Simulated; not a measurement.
# Tc of LaC2 (I4/mmm) from its phonons, part 3 of 3

Each step names its level of theory.

So far, log mean phonon energy ħω_log (meV): step 2 (electron–phonon run: LDA at its own relaxed cell) 21.4; step 3 (coupling and resistivity: PseudoDojo files, PBEsol PseudoDojo norm-conserving) 20.9.

## (4) Electron–phonon run: finite displacements

Finite displacements in a supercell are the other road to force constants and couplings; here with the base functional.

This step: DFT PBEsol, scalar-relativistic, plane waves, PAW.

input.yaml

```yaml
crystal:
  lattice:
    - [-1.9458893432, 1.9458893432, 3.264882709]
    - [1.9458893432, -1.9458893432, 3.264882709]
    - [1.9458893432, 1.9458893432, -3.264882709]
  atoms:
    - { symbol: La, position: [0.0, 0.0, 0.0] }
    - { symbol: C, position: [0.4009399493, 0.4009399493, 0.0] }
    - { symbol: C, position: [0.5990600507, 0.5990600507, 0.0] }
kpoints:
  mp_grid: { grid: [9, 9, 9] }
hamiltonian:
  xc: pbesol
scf:
  occupations: { method: methfessel_paxton, width: 0.2 }
output:
  eigenvalues: true
phonons:
  method: fd
  supercell: [3, 3, 3]
  temperatures: { t_max: 1000, t_step: 50 }
  qpath:
    path:
      - [[0.0, 0.0, 0.0], [0.0, 0.0, 0.5], [0.25, 0.25, 0.25], [0.0, 0.5, 0.0], [0.0, 0.0, 0.0], [0.5, 0.5, -0.5], [0.33880576, 0.66119424, -0.33880576]]
      - [[-0.33880576, 0.33880576, 0.33880576], [0.0, 0.0, 0.0]]
      - [[0.0, 0.0, 0.5], [-0.17761151, 0.17761151, 0.5]]
      - [[0.5, 0.5, -0.17761151], [0.5, 0.5, -0.5]]
    npoints: 10
  electrical_resistivity:
    mesh: [12, 12, 12]
    temperatures: [20.0, 50.0, 80.0, 100.0, 150.0, 200.0, 273.0, 300.0, 400.0, 500.0, 600.0, 800.0]
  superconductivity: { mesh: [12, 12, 12], eliashberg_equations: false }
```

Started as:

```console
dft run input.yaml --threads 8 --pin off --max-ram 16384MiB --backend cpu --events-out ev --progress --plain --runs-dir out
```

Numbers of over 12 decimals in the logs are rounded to 6 here.

Log:

```text
[...]
Crystal: 81 atoms, lattice volume = 1335.142 Å³
Basis set: ecut = 420 eV, 26097 PW (Γ), exchange–correlation on 180×180×180 points (8 copies of the dense FFT grid, shifted against one another)
Bands: 378, of which v1, the nominal top of the filled ones, is band 257 counted from 1 (256 counted from 0)
Symmetry: 432 space group operations
k-points: 6 of 27
[...]
SCF iter   1: F=—  HF=-179685.840739 eV  |F-HF|=—  |Δ(HF+E_count)|=         —  Δρ=1.31e-8  dr2=2.10e-12  ethr=1.00e-12  ⟨swp⟩=3.0  Hψ=5402  notcnv=0
[...]
SCF iter   2: F=-179685.840739 eV  HF=-179685.840739 eV  |F-HF|=5.82e-11  |Δ(HF+E_count)|=  2.91e-11  S|Δr|=    0.00e0  Δρ=7.61e-9  dr2=7.84e-13  ethr=1.00e-12  ⟨swp⟩=3.0  Hψ=3966  notcnv=0
SCF 1 converged in 2 iterations: F = -179685.840739 eV  dr2 = 7.84e-13
[...]
Symmetry: 2 space group operations
k-points: 10 of 27 (time reversal used)
[...]
iter 1 solved again at ethr=5.31e-8 eV; its pass at ethr=3.10e-3 eV (dr2=2.73e-4 eV) is discarded
[...]
SCF iter  10: F=-179685.840716 eV  HF=-179685.840716 eV  |F-HF|=5.82e-11  |Δ(HF+E_count)|=  5.82e-11  S|Δr|=    0.00e0  Δρ=1.11e-8  dr2=1.70e-12  ethr=1.00e-12  ⟨swp⟩=5.2  Hψ=12902  notcnv=0
SCF 2 converged in 10 iterations: F = -179685.840716 eV  dr2 = 1.70e-12
[...]
SCF iter   9: F=-179685.840668 eV  HF=-179685.840668 eV  |F-HF|=5.82e-11  |Δ(HF+E_count)|=  8.73e-11  S|Δr|=    0.00e0  Δρ=1.38e-8  dr2=3.38e-12  ethr=1.00e-12  ⟨swp⟩=6.0  Hψ=13065  notcnv=0
SCF 3 converged in 9 iterations: F = -179685.840668 eV  dr2 = 3.38e-12
[...]
SCF iter   1: F=—  HF=-179685.841734 eV  |F-HF|=—  |Δ(HF+E_count)|=         —  Δρ=8.29e-7  dr2=3.91e-9  ethr=3.21e-8  ⟨swp⟩=6.5  Hψ=26607  notcnv=0
eigensolver tolerance schedule: the retry pair's looser diagonalisation over-reported the residual by 42177.71 of it (diagonalisation noise at 0.78 of the residual, at the tolerance the schedule requests for it); recorded, not acted on — ethr = c·dr2/N_el stays at c = 1.0e-1
SCF iter   2: F=—  HF=-179685.840669 eV  |F-HF|=—  |Δ(HF+E_count)|=   1.07e-3  S|Δr|=    0.00e0  Δρ=4.14e-7  dr2=8.36e-10  ethr=1.00e-12  ⟨swp⟩=4.0  Hψ=10758  notcnv=0
[...]
SCF iter   5: F=-179685.840669 eV  HF=-179685.840669 eV  |F-HF|=2.91e-11  |Δ(HF+E_count)|=  2.91e-11  S|Δr|=    0.00e0  Δρ=1.07e-8  dr2=3.36e-12  ethr=1.00e-12  ⟨swp⟩=6.0  Hψ=13393  notcnv=0
SCF 4 converged in 5 iterations: F = -179685.840669 eV  dr2 = 3.36e-12
[...]
Crystal: 3 atoms, lattice volume = 49.450 Å³
Basis set: ecut = 420 eV, 967 PW (Γ), exchange–correlation on 60×60×60 points (8 copies of the dense FFT grid, shifted against one another)
Bands: 14, of which v1, the nominal top of the filled ones, is band 10 counted from 1 (9 counted from 0)
Symmetry: 16 space group operations
k-points: 75 of 729
[...]
SCF iter   1: F=—  HF=-6655.035950 eV  |F-HF|=—  |Δ(HF+E_count)|=         —  Δρ=5.71e-3  dr2=2.03e-2  ethr=1.77e-3  ⟨swp⟩=4.1  Hψ=4641  notcnv=0
[...]
SCF iter   8: F=-6655.031138 eV  HF=-6655.031138 eV  |F-HF|=0.00e0  |Δ(HF+E_count)|=  1.86e-10  S|Δr|=    0.00e0  Δρ=2.50e-7  dr2=4.39e-11  ethr=1.00e-12  ⟨swp⟩=3.0  Hψ=2686  notcnv=0
SCF 5 converged in 8 iterations: F = -6655.031138 eV  dr2 = 4.39e-11
[...]
SCF converged after 2 iterations
[...]
Free energy (F): -179685.840739 eV
[...]
Internal energy: -179685.788100 eV  (E = F + TS)
E sigma→0 (E₀):  -179685.827579 eV
Entropy (-TS):   -0.052640 eV (-0.650 meV/atom)
Fermi energy:    10.620541 eV
[...]
--- Band table (eV; the first three rows and the last of 6) ---
  k-point 0: bands = [... 253 lower, 10.4932, 10.4932, 10.4932, 10.4932, 10.4997, 10.4997, 11.1658, 11.1773, ... 117 higher]
  k-point 1: bands = [... 253 lower, 10.6024, 10.6359, 10.6359, 10.6359, 10.6359, 10.6848, 10.6848, 10.8488, ... 117 higher]
  k-point 2: bands = [... 253 lower, 10.4984, 10.5432, 10.5742, 10.6714, 10.7513, 10.9024, 10.9024, 10.9276, ... 117 higher]
  k-point 5: bands = [... 253 lower, 10.0508, 10.0508, 10.1922, 10.4515, 10.6196, 10.6196, 10.8206, 10.9240, ... 117 higher]
--- Phonons: 3 displaced members + reference (amplitude 0.0025 Å, Σ member SCF iterations 24) ---
  symmetry images taken by strict's conditions (phonons.symmetry_images: auto; settled by the scattering of the electrons by the phonons, which is asked for)
  ASR residual: 1.866e-3 → 0.000e0 eV/Å²; symmetrization residual: 1.452e-4 eV/Å²
  largest component of a force at the reference: 2.5e-6 eV/Å
  ASR residual per site (eV/Å²): 6.31e-4 1.87e-3 1.87e-3
  Γ frequencies (cm⁻¹): 0.00 0.00 0.00 290.01 290.01 337.20 353.86 353.86 1654.39
[...]
--- Electrical resistivity: potentials and phonons of a 3×3×3 supercell ---
[...]
at the Fermi level of each mesh (of a tensor a third of its trace):
[...]
12×12×12                     0.5197              5.6040    0.4903    0.5043          20.884
          6×6×6                     0.6371              5.3888    0.5815    0.6100          20.803
          3×3×3                     0.4715              5.3159    0.3857    0.4185          23.863
  resistivity on the deck's mesh, µΩ·cm:
[...]
20.00     2.0361e-2              no     2.3371e-2     2.3371e-2     1.4339e-2       4.9488e-2         2.1892e-2
     50.00     7.7783e-1              no     8.9066e-1     8.9066e-1     5.5217e-1       9.6388e-1         7.3505e-1
     80.00      2.2271e0              no      2.5508e0      2.5508e0      1.5796e0        2.4526e0          2.0588e0
    100.00      3.3741e0              no      3.8623e0      3.8623e0      2.3975e0        3.6484e0          3.1209e0
    150.00      6.6960e0              no      7.6579e0      7.6579e0      4.7722e0        7.0573e0          6.2210e0
    200.00      1.0246e1              no      1.1711e1      1.1711e1      7.3156e0        1.0645e1          9.5419e0
    273.00      1.5373e1              no      1.7563e1      1.7563e1      1.0993e1        1.5841e1          1.4339e1
    300.00      1.7234e1              no      1.9686e1      1.9686e1      1.2329e1        1.7736e1          1.6079e1
    400.00      2.4007e1              no      2.7409e1      2.7409e1      1.7204e1        2.4662e1          2.2410e1
    500.00      3.0663e1              no      3.4987e1      3.4987e1      2.2015e1        3.1496e1          2.8621e1
    600.00      3.7242e1              no      4.2467e1      4.2467e1      2.6791e1        3.8272e1          3.4754e1
    800.00      5.0207e1              no      5.7187e1      5.7187e1      3.6249e1        5.1702e1          4.6821e1
[...]
vibrations of 27 cells: unjudged by the run; compare a larger repeat
[...]
--- Superconductivity: potentials and phonons of a 3×3×3 supercell ---
[...]
mesh         λ    ħω_log (meV)  μ* declared at (meV)
       12×12×12    0.4903          20.884               41.805
          6×6×6    0.5815          20.803               42.146
          3×3×3    0.3857          23.863               43.339
  λ by the species' shares of the modes' patterns: La 0.2510, C 0.2394
[...]
0.08      3.643         3.744             -             -             -             -              -
      0.10      2.724         2.791             -             -             -             -              -
      0.12      1.946         1.989             -             -             -             -              -
      0.13      1.611         1.646             -             -             -             -              -
      0.14      1.313         1.340             -             -             -             -              -
      0.16      0.824         0.839             -             -             -             -              -
      0.20      0.236         0.240             -             -             -             -              -
[...]
vibrations of 27 cells: unjudged by the run; compare a larger repeat
[...]
```

Elapsed: 14 min, on 8 threads of Arm Neoverse V1, shared host; peak memory 12 GiB; 1.8 h of CPU time.

This step gave:

* zero point energy: 0.2174 eV/cell
* highest frequency, solved or plainly interpolated: 1654 cm⁻¹
* Debye temperature (second moment): 1093 K
* coupling constant λ: 0.4903
* density of states at the Fermi level: 0.5197 states/eV a spin and cell
* log mean phonon energy ħω_log: 20.88 meV
* transport coupling constant λ_tr: 0.5231, 0.5231, 0.4666 (xx, yy, zz)
* Drude plasma energy: 5.24, 5.24, 6.269 eV (xx, yy, zz)
* resistivity times mean free path: 14.62, 14.62, 10.05 × 10⁻¹⁶ Ω m² (xx, yy, zz)
* second-moment phonon energy ħω₂: 41.80 meV

Transition temperatures:

| μ* | McMillan Tc (K) | Allen–Dynes Tc (K) |
| --- | --- | --- |
| 0.08 | 3.64 | 3.74 |
| 0.1 | 2.72 | 2.79 |
| 0.12 | 1.95 | 1.99 |
| 0.13 | 1.61 | 1.65 |
| 0.14 | 1.31 | 1.34 |
| 0.16 | 0.824 | 0.839 |
| 0.2 | 0.236 | 0.24 |

The Eliashberg function α²F has structure finer than the step of the table below, so its rows give means over 10 meV, whole bins alone (the curve runs from 0.801 to 204 meV). Peaks (meV: height): α²F 13.6: 0.310, 36.1: 0.356, 42.5: 0.592, 196.3: 0.365; α²F tr 13.6: 0.396, 36.1: 0.330, 42.5: 0.610, 196.3: 0.509.

The Eliashberg function α²F by phonon energy; means over each step:

| phonon energy (meV) | α²F | α²F tr |
| --- | --- | --- |
| 10 | 0.127 | 0.142 |
| 20 | 0.0204 | 0.0236 |
| 30 | 0.0446 | 0.0409 |
| 40 | 0.349 | 0.356 |
| 50 | 0.0449 | 0.0445 |
| 60 | 0 | 0 |
| 70 | 0 | 0 |
| 80 | 0 | 0 |
| 90 | 0 | 0 |
| 100 | 0 | 0 |
| 110 | 0 | 0 |
| 120 | 0 | 0 |
| 130 | 0 | 0 |
| 140 | 0 | 0 |
| 150 | 0 | 0 |
| 160 | 0 | 0 |
| 170 | 0 | 0 |
| 180 | 0 | 0 |
| 190 | 0.00557 | 0.00767 |

The Eliashberg function α²F has structure finer than the step of the table below, so its rows give means over 5 meV, whole bins alone (the curve runs from 0.801 to 204 meV). Peaks (meV: height): α²F 13.6: 0.310, 36.1: 0.356, 42.5: 0.592, 196.3: 0.365; La 13.6: 0.302; C 36.1: 0.342, 42.5: 0.584, 196.3: 0.365.

Eliashberg function α²F against phonon energy; means over each step:

```
phonon energy (meV)      α²F       La        C
                  5   0.0188   0.0165  0.00238
                 10    0.113    0.106  0.00678
                 15    0.167    0.163  0.00439
                 20   6.4e-4   6.3e-4   9.3e-6
                 25        0        0        0
                 30  0.00483   5.9e-4  0.00424
                 35    0.240   0.0128    0.227
                 40    0.309  0.00457    0.305
                 45    0.322  0.00367    0.318
                 50  0.00158        0  0.00158
                 55        0        0        0
                 60        0        0        0
                 65        0        0        0
                 70        0        0        0
                 75        0        0        0
                 80        0        0        0
                 85        0        0        0
                 90        0        0        0
                 95        0        0        0
                100        0        0        0
                105        0        0        0
                110        0        0        0
                115        0        0        0
                120        0        0        0
                125        0        0        0
                130        0        0        0
                135        0        0        0
                140        0        0        0
                145        0        0        0
                150        0        0        0
                155        0        0        0
                160        0        0        0
                165        0        0        0
                170        0        0        0
                175        0        0        0
                180        0        0        0
                185        0        0        0
                190        0        0        0
                195    0.123   2.8e-5    0.123
                200   0.0933   4.1e-6   0.0933
```

## (5) Summary of results

| Quantity | Value |
| --- | --- |
| meshes | supercell 3×3×3, k 9×9×9, scattering 12×12×12 |
| coupling constant λ | 0.490 |
| log mean phonon energy ħω_log | 20.9 meV |
| Allen–Dynes Tc at μ* = 0.1 | 2.79 K |
| Allen–Dynes Tc at μ* = 0.13 | 1.65 K |

In the last run (PBEsol, finite displacements, supercell 3×3×3, k 9×9×9, scattering 12×12×12), with λ = 0.49 and ħω_log = 20.9 meV, Tc at μ* = 0.13 is 1.6 K by McMillan's formula and 1.6 K by Allen and Dynes's. Allen and Dynes's formula meets the measured 1.6 K at μ* near 0.13. Raising μ* from 0.10 to 0.16 lowers the Allen–Dynes value from 2.8 to 0.84 K. By the run's own test λ is not converged in the fine mesh: it moves by 19 % between the two finest. The run's transport test calls it not converged in the mesh; ρ(300 K) moves by 37 % in the component that moves most. λ of these runs moves by 18 to 19 % between their two finest meshes, and Tc by more, so small gaps between the runs or to the measured value rank nothing. In 3 of the runs shown, the last among them, the self-energy step met imaginary modes and the program fell back to plain Fourier phonons, a sign of a lattice near an instability that the q mesh may not hold. These meshes are coarse. Over the runs, λ takes the values 0.484, 0.489 and 0.490, in the order shown. μ* is a typed number, phonons are harmonic, and spin fluctuations are left out; at μ* = 0.13 McMillan's formula turns 1 % in λ into about 5.2 % in Tc.

Comparison with the measured values:

| quantity | measured | Allen–Dynes, LDA, q 3×3×3, fine 12×12×12 | Allen–Dynes, PBEsol, q 3×3×3, fine 12×12×12, PseudoDojo files | Allen–Dynes, PBEsol, q 3×3×3, fine 12×12×12, displacements |
| --- | --- | --- | --- | --- |
| superconducting transition temperature (μ* = 0.13) (kelvin) | 1.6 | 1.57 (-1.9 %) | 1.62 (+1.2 %) | 1.65 (+3.1 %) |

Measured values from arxiv:1210.4624 (2012).

Verdict: For the superconducting transition temperature, of the levels listed nearest comes Allen–Dynes, PBEsol, q 3×3×3, fine 12×12×12, PseudoDojo files (+1.2 %, good agreement) and farthest Allen–Dynes, PBEsol, q 3×3×3, fine 12×12×12, displacements (+3.1 %, good agreement). Limits of convergence are named above.

[Logs are printed without paths, hosts, clocks, repeated set-up lines and the standing remarks that a program may print on its own settings, such as how far it seeks lower states.]

[Hosts, paths, dates, database ids (printed as entryN), source tags and the programs' standing remarks are cut or masked in the printed files.]
